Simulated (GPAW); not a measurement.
# Optical spectrum of SiO (model structure), level by level

Aim: to see which settings the spectrum of SiO (model structure) depends on, and what each costs. The structure is a model built here, which may or may not match a known phase. It was built so: All S replaced by O and Sn replaced by Si in the Cmcm structure of SnS. The cell given below was relaxed beforehand with the unnamed code.

Method: DFT, PBE, plane-wave PAW (GPAW data sets), scalar-relativistic, RPA, optical limit, in GPAW 26.7.0.

## 1. The starting structure

Symmetry: Cmcm, No. 63, orthorhombic system. Conventional cell: a = 3.167 Å, b = 12.188 Å, c = 3.188 Å, α = 90.00°, β = 90.00°, γ = 90.00°. Si has 1 O at 1.75 Å nearest. O has 1 Si at 1.75 Å nearest. All S replaced by O and Sn replaced by Si in the Cmcm structure of SnS. Farther neighbours and most contacts between anions are not listed.

Structure file:

```
Si O
1.0
     1.58358   -6.09418    0.00000
     1.58358    6.09418    0.00000
     0.00000    0.00000    3.18793
Si O
2 2
Cartesian
  1.5836 4.1674 2.3909
  1.5836 -4.1674 0.7970
  1.5836 2.4134 2.3909
  1.5836 -2.4134 0.7970
```

## 2. Ground state

First the ground state: is it a metal or has it a gap?

This step: DFT, PBE, plane-wave PAW (GPAW data sets), scalar-relativistic, ground state (GPAW 26.7.0).

Contents of gs.py:

```python
from ase import Atoms
from ase.dft.bandgap import bandgap
from gpaw import GPAW, PW, FermiDirac

atoms = Atoms(['Si', 'Si', 'O', 'O'],
              cell=[[1.58357831, -6.09418287, 0.00000000],
                    [1.58357831, 6.09418287, 0.00000000],
                    [0.00000000, 0.00000000, 3.18793247]],
              scaled_positions=[[0.15808777, 0.84191223, 0.75000000],
                                [0.84191223, 0.15808777, 0.25000000],
                                [0.30199077, 0.69800923, 0.75000000],
                                [0.69800923, 0.30199077, 0.25000000]],
              pbc=[True, True, True])
atoms.calc = GPAW(mode=PW(500), xc='PBE', kpts={'size': (7, 7, 7), 'gamma': True},
                  occupations=FermiDirac(0.05), maxiter=150, txt='gs.txt')
print('energy (eV)', atoms.get_potential_energy())
print('Fermi level (eV)', atoms.calc.get_fermi_level())
print('valence electrons', atoms.calc.get_number_of_electrons())
print('gap (eV)', bandgap(atoms.calc, output=None)[0])
print('direct gap (eV)', bandgap(atoms.calc, direct=True, output=None)[0])
atoms.calc.write('gs.gpw')
```

The run is started by

```console
$ OMP_NUM_THREADS=1 python gs.py
```

Numbers of over 12 decimals in the logs are rounded to 6 here.

Log:

```text
__  _  _
 | _ |_)|_||  |
 |__||  | ||/\| - 26.7.0

Versions:
  Python: 3.12.14
  ASE:    3.29.0
  Numpy:  2.5.5
  Scipy:  1.18.1
  Libxc:  7.0.0

Input parameters:
  mode=PW(ecut=500.0),
  kpts=MonkhorstPack(size=(7, 7, 7), gamma=True),
  maxiter=150,
  occupations=Occupations(name='fermi-dirac', width=0.05, fixmagmom=False),
  xc=XC(name='PBE')

Diagonalizing LCAO Hamiltonian
Converting LCAO to pw mode

[...]
|         14 |        11.876 |     0.000 |
|         15 |        12.309 |     0.000 |

Gap: 1.795 eV
Transition (v -> c):
  (s=0, k=20, n=9, [0.14, 0.14, 0.29]) -> (s=0, k=46, n=10, [0.29, 0.14, 0.00])
Direct/indirect transitions are different
Direct gap: 2.153 eV
Transition at: (s=0, k=78, n=9, [0.43, 0.00, 0.00])

--- standard output ---
energy (eV) -23.807868
Fermi level (eV) 4.805528
valence electrons 20.0
gap (eV) 1.794646
direct gap (eV) 2.152580
[key lines of the parts left out:]
Converged in 9 steps
Free energy:     -23.807868
dipole moment: (-0.000004, 0.000000, -0.000004)  # |e|*Ang
```

Wall time 2 min (1 thread of Arm Neoverse N1, shared host); peak memory 0.22 GiB.

Numbers from this step:

| Item | Value |
| --- | --- |
| energy | -23.81 eV |
| Fermi energy | 4.806 eV |
| gap on the k-mesh | 1.795 eV |
| direct gap on the mesh | 2.153 eV |
| electrons | 20 |

There is a gap, 1.79 eV on this mesh (points off the mesh can give less), so no carriers' term is needed.

## 3. Bands for the response

At the fixed density, many empty bands are solved on the mesh of the response, since the spectrum sums over them.

This step: DFT, PBE, plane-wave PAW (GPAW data sets), scalar-relativistic, bands at fixed density (GPAW 26.7.0).

Contents of nscf.py:

```python
from ase.dft.bandgap import bandgap
from gpaw import GPAW, FermiDirac

calc = GPAW('gs.gpw').fixed_density(kpts={'size': (8, 8, 8), 'gamma': True}, nbands=40, convergence={'bands': 34},
                                    occupations=FermiDirac(0.001), txt='nscf.txt')
print('gap (eV)', bandgap(calc, output=None)[0])
print('direct gap (eV)', bandgap(calc, direct=True, output=None)[0])
calc.write('full.gpw', mode='all')
```

The run is started by

```console
$ OMP_NUM_THREADS=1 python nscf.py
```

Log:

```text
Diagonalizing LCAO Hamiltonian
Converting LCAO to pw mode
convergence criteria:
- Maximum integral of absolute [eigenst]ate change: 4e-08 eV^2 / valence electron
maximum number of iterations: 150

SCF iterations
|iter     |      energy | eigst |  dens |
|iter:   1||             | +3.28 |       |
|iter:   2||             | +1.85 |       |
|iter:   3||             | +0.75 |       |
[...]
|iter:  12||             | -6.64 |       |
|iter:  13||             | -7.32 |       |
|iter:  14||             | -7.88c|       |
SCF steps: 14
  __  _  _
 | _ |_)|_||  |
 |__||  | ||/\| - 26.7.0

Versions:
  Python: 3.12.14
  ASE:    3.29.0
  Numpy:  2.5.5
  Scipy:  1.18.1
  Libxc:  7.0.0

Input parameters:
  mode=PW(ecut=500.0),
  convergence={'bands': 34},
  gpts=array([35, 35, 18]),
  kpts=MonkhorstPack(size=(8, 8, 8), gamma=True),
  maxiter=150,
  nbands=40,
  occupations=Occupations(name='fermi-dirac', width=0.001, fixmagmom=False),
  parallel={},
  xc=XC(name='PBE')

--- standard output ---
gap (eV) 1.839587
direct gap (eV) 2.246567
```

Run time: 9.9 min. Hardware: 1 thread; peak memory 0.38 GiB.

Numbers from this step:

```
gap on the k-mesh      : 1.840 eV
direct gap on the mesh : 2.247 eV
```

## 4. Dielectric function, RPA

Transitions between filled and empty bands, summed over the zone, give the optical response, so mesh, band count and broadening shape it.

The induced potential is part of this response.

This step: DFT, PBE, plane-wave PAW (GPAW data sets), scalar-relativistic, RPA, optical limit (GPAW 26.7.0).

Contents of df.py:

```python
from gpaw.response.df import DielectricFunction

df = DielectricFunction('full.gpw', frequencies={'type': 'nonlinear', 'domega0': 0.03, 'omega2': 8},
                        ecut=80,
                        eta=0.1,
                        nbands=34,
                        txt='df.txt')
for direction in ['x', 'y', 'z']:
    df.get_dielectric_function(xc='RPA', direction=direction, filename=f'df_{direction}.csv')
```

The run is started by

```console
$ OMP_NUM_THREADS=1 python df.py
```

Log:

```text
Using integrator: PointIntegrator
NonLinearFrequencyDescriptor(from 0.000 to 47.973 eV, 460 points)
Nonperiodic BCs:  [False False False]
Using integrator: PointIntegrator
NonLinearFrequencyDescriptor(from 0.000 to 47.973 eV, 460 points)
Nonperiodic BCs:  [False False False]

Calculating chi0 body with:
    Ground state adapter containing:
    Number of spins: 1
    Number of kpoints: 512
    Number of irreducible kpoints: 150
    Number of completely occupied states: 10
    Number of partially occupied states: 10

    Linear response parametrization:
    q_c: [0.0, 0.0, 0.0]
[...]
Calculating chi0 optical extensions with:
    Ground state adapter containing:
    Number of spins: 1
    Number of kpoints: 512
    Number of irreducible kpoints: 150
    Number of completely occupied states: 10
    Number of partially occupied states: 10

    Linear response parametrization:
    Number of frequency points: 460
    Planewave cutoff: 80.0
    Number of bands: 34
    Number of planewaves: 115
    Broadening (eta): 0.1
Integrating chi0 head and wings.

Symmetries of q_c:
    Direct symmetries (Uq -> q): 4
    Indirect symmetries (TUq -> q): 0
In total 4 allowed symmetries.

150 groups of equivalent kpoints. 70.703125% reduction.

Integral kind: spectral function wings
```

It took 89 s on 1 thread; peak memory 0.5 GiB.

Numbers from this step:

* electronic dielectric constant ε∞, mean over x, y and z (by symmetry where fewer were run): 6.092
* centre of weight of the strongest loss peak in the window: 19.56 eV

The Im ε has structure finer than the step of the table below, so its rows give means over 0.5 eV, whole bins alone (the curve runs from 0 to 24.0 eV). Peaks (eV: height): E ∥ x 3.10: 13.7, 6.12: 13.3, 10.88: 3.89; E ∥ y 3.14: 2.70, 4.24: 3.31, 5.71: 8.10, 6.71: 4.24, 9.96: 2.61; E ∥ z 3.18: 15.5, 5.87: 12.7, 10.95: 3.41.

Sum at mesh points, not converged in k; values under the direct gap are tails of Lorentzian lines. The Im ε by photon energy; means over each step:

```csv
photon energy (eV),E ∥ x,E ∥ y,E ∥ z
0.5,0.0405,0.0101,0.0420
1.0,0.0962,0.0224,0.100
1.5,0.210,0.0416,0.223
2.0,0.985,0.0966,1.17
2.5,3.09,0.318,3.29
3.0,9.89,1.75,9.87
3.5,10.6,1.58,9.91
4.0,3.93,2.59,4.45
4.5,2.82,2.34,3.27
5.0,3.05,1.83,3.27
5.5,4.73,5.71,6.10
6.0,11.9,4.55,12.0
6.5,10.6,2.93,10.6
7.0,6.07,2.67,5.24
7.5,2.39,2.20,2.40
8.0,1.72,1.75,1.85
8.5,2.58,2.14,2.50
9.0,2.45,1.77,2.39
9.5,1.98,1.84,2.00
10.0,2.62,2.36,2.66
10.5,2.66,1.75,2.33
11.0,3.24,1.39,3.03
11.5,1.87,1.50,2.06
12.0,1.22,1.57,1.31
12.5,1.16,1.43,1.23
13.0,0.801,1.79,0.797
13.5,1.26,1.63,1.11
14.0,1.18,1.49,1.08
14.5,0.849,1.12,0.790
15.0,0.853,0.884,0.729
15.5,0.719,0.834,0.767
16.0,0.755,0.926,0.842
16.5,0.731,1.10,0.762
17.0,0.766,1.08,0.740
17.5,0.579,1.12,0.608
18.0,0.615,1.02,0.577
18.5,0.612,1.01,0.550
19.0,0.491,0.735,0.486
19.5,0.453,0.652,0.466
20.0,0.306,0.552,0.309
20.5,0.299,0.506,0.318
21.0,0.257,0.506,0.292
21.5,0.251,0.481,0.247
22.0,0.259,0.464,0.273
22.5,0.303,0.544,0.303
23.0,0.272,0.561,0.272
23.5,0.242,0.618,0.266
```

## 5. Long-range kernel, α = 0.5 with scissors of 1 eV

The long-range kernel −α/q² adds an attraction of electron and hole with one typed parameter; it suits continuum excitons, not bound series.

This step: DFT, PBE, plane-wave PAW (GPAW data sets), scalar-relativistic, linear-response TDDFT with the long-range kernel, α = 0.5, optical limit (GPAW 26.7.0).

Contents of df.py:

```python
from gpaw.response.df import DielectricFunction

df = DielectricFunction('full.gpw', frequencies={'type': 'nonlinear', 'domega0': 0.03, 'omega2': 8},
                        ecut=80,
                        eta=0.1,
                        nbands=34,
                        eshift=1,
                        txt='df.txt')
for direction in ['x']:
    df.get_dielectric_function(xc='LR0.5', direction=direction, filename=f'df_{direction}.csv')
```

The run is started by

```console
$ OMP_NUM_THREADS=1 python df.py
```

Log:

```text
Using integrator: PointIntegrator
NonLinearFrequencyDescriptor(from 0.000 to 47.973 eV, 460 points)
Nonperiodic BCs:  [False False False]
Using integrator: PointIntegrator
NonLinearFrequencyDescriptor(from 0.000 to 47.973 eV, 460 points)
Nonperiodic BCs:  [False False False]

Calculating chi0 body with:
    Ground state adapter containing:
    Number of spins: 1
    Number of kpoints: 512
    Number of irreducible kpoints: 150
    Number of completely occupied states: 10
    Number of partially occupied states: 10

    Linear response parametrization:
    q_c: [0.0, 0.0, 0.0]
[...]
Calculating chi0 optical extensions with:
    Ground state adapter containing:
    Number of spins: 1
    Number of kpoints: 512
    Number of irreducible kpoints: 150
    Number of completely occupied states: 10
    Number of partially occupied states: 10

    Linear response parametrization:
    Number of frequency points: 460
    Planewave cutoff: 80.0
    Number of bands: 34
    Number of planewaves: 115
    Broadening (eta): 0.1
Integrating chi0 head and wings.

Symmetries of q_c:
    Direct symmetries (Uq -> q): 4
    Indirect symmetries (TUq -> q): 0
In total 4 allowed symmetries.

150 groups of equivalent kpoints. 70.703125% reduction.

Integral kind: spectral function wings
```

Run time: 89 s. Hardware: 1 thread; peak memory 0.5 GiB.

Numbers from this step:

| Item | Value |
| --- | --- |
| electronic dielectric constant ε∞ along x | 7.404 |
| centre of weight of the strongest loss peak in the window | 20.60 eV |

The Im ε has structure finer than the step of the table below, so its rows give means over 0.5 eV, whole bins alone (the curve runs from 0 to 24.0 eV). Peaks (eV: height): base run 3.10: 13.7, 6.12: 13.3, 10.88: 3.89; long-range kernel, α = 0.5 with scissors of 1 eV 3.30: 8.20, 3.98: 24.4, 6.82: 16.4.

The runs together. The Im ε by photon energy; means over each step:

```
photon energy (eV)  base run  long-range kernel, α = 0.5 with scissors of 1 eV
               0.5    0.0405                                            0.0293
               1.0    0.0962                                            0.0645
               1.5     0.210                                             0.116
               2.0     0.985                                             0.207
               2.5      3.09                                             0.437
               3.0      9.89                                              2.50
               3.5      10.6                                              8.34
               4.0      3.93                                              18.9
               4.5      2.82                                              9.74
               5.0      3.05                                              3.69
               5.5      4.73                                              3.35
               6.0      11.9                                              4.40
               6.5      10.6                                              8.20
               7.0      6.07                                              13.6
               7.5      2.39                                              7.35
               8.0      1.72                                              3.99
               8.5      2.58                                              1.73
               9.0      2.45                                              1.52
               9.5      1.98                                              2.37
              10.0      2.62                                              2.16
              10.5      2.66                                              1.86
              11.0      3.24                                              2.47
              11.5      1.87                                              2.46
              12.0      1.22                                              2.79
              12.5      1.16                                              1.56
              13.0     0.801                                              1.06
              13.5      1.26                                              1.03
              14.0      1.18                                             0.736
              14.5     0.849                                              1.17
              15.0     0.853                                              1.07
              15.5     0.719                                             0.773
              16.0     0.755                                             0.785
              16.5     0.731                                             0.670
              17.0     0.766                                             0.703
              17.5     0.579                                             0.685
              18.0     0.615                                             0.708
              18.5     0.612                                             0.538
              19.0     0.491                                             0.576
              19.5     0.453                                             0.566
              20.0     0.306                                             0.459
              20.5     0.299                                             0.419
              21.0     0.257                                             0.287
              21.5     0.251                                             0.282
              22.0     0.259                                             0.243
              22.5     0.303                                             0.239
              23.0     0.272                                             0.249
              23.5     0.242                                             0.290
```

ε∞ along x goes from 7.15 to 7.40 and the centre of weight of the strongest loss peak goes from 19.6 to 20.6 eV, at about the same cost with the bands' step included (this step alone took 89 s, against 89 s). Kernel and scissors change together here, so their effects are mixed. The two runs hold different numbers of directions, so their times don't compare closely.

## 6. Local-field cutoff, 130 eV

Local fields come from the short-wavelength part of the response; the cutoff sets how many plane waves describe it.

This step: DFT, PBE, plane-wave PAW (GPAW data sets), scalar-relativistic, RPA, optical limit (GPAW 26.7.0).

Contents of df.py:

```python
from gpaw.response.df import DielectricFunction

df = DielectricFunction('full.gpw', frequencies={'type': 'nonlinear', 'domega0': 0.03, 'omega2': 8},
                        ecut=130,
                        eta=0.1,
                        nbands=34,
                        txt='df.txt')
for direction in ['z']:
    df.get_dielectric_function(xc='RPA', direction=direction, filename=f'df_{direction}.csv')
```

The run is started by

```console
$ OMP_NUM_THREADS=1 python df.py
```

Log:

```text
Using integrator: PointIntegrator
NonLinearFrequencyDescriptor(from 0.000 to 47.973 eV, 460 points)
Nonperiodic BCs:  [False False False]
Using integrator: PointIntegrator
NonLinearFrequencyDescriptor(from 0.000 to 47.973 eV, 460 points)
Nonperiodic BCs:  [False False False]

Calculating chi0 body with:
    Ground state adapter containing:
    Number of spins: 1
    Number of kpoints: 512
    Number of irreducible kpoints: 150
    Number of completely occupied states: 10
    Number of partially occupied states: 10

    Linear response parametrization:
    q_c: [0.0, 0.0, 0.0]
[...]
Calculating chi0 optical extensions with:
    Ground state adapter containing:
    Number of spins: 1
    Number of kpoints: 512
    Number of irreducible kpoints: 150
    Number of completely occupied states: 10
    Number of partially occupied states: 10

    Linear response parametrization:
    Number of frequency points: 460
    Planewave cutoff: 130.0
    Number of bands: 34
    Number of planewaves: 201
    Broadening (eta): 0.1
Integrating chi0 head and wings.

Symmetries of q_c:
    Direct symmetries (Uq -> q): 4
    Indirect symmetries (TUq -> q): 0
In total 4 allowed symmetries.

150 groups of equivalent kpoints. 70.703125% reduction.

Integral kind: spectral function wings
```

Elapsed: 99 s, on 1 thread; peak memory 1.1 GiB.

Numbers from this step:

| Quantity | Value |
| --- | --- |
| centre of weight of the main loss peak, E along z | 19.44 eV |
| electronic dielectric constant ε∞ along z | 7.163 |

[end of part 1 of 2]

[Machine, clock and banner lines and Python warnings are left out of the logs.]

[Logs are printed without paths, hosts, clocks, repeated set-up lines and the standing remarks that a program may print on its own settings, such as how far it seeks lower states.]

[Hosts, paths, dates, database ids (printed as entryN), source tags and the programs' standing remarks are cut or masked in the printed files.]
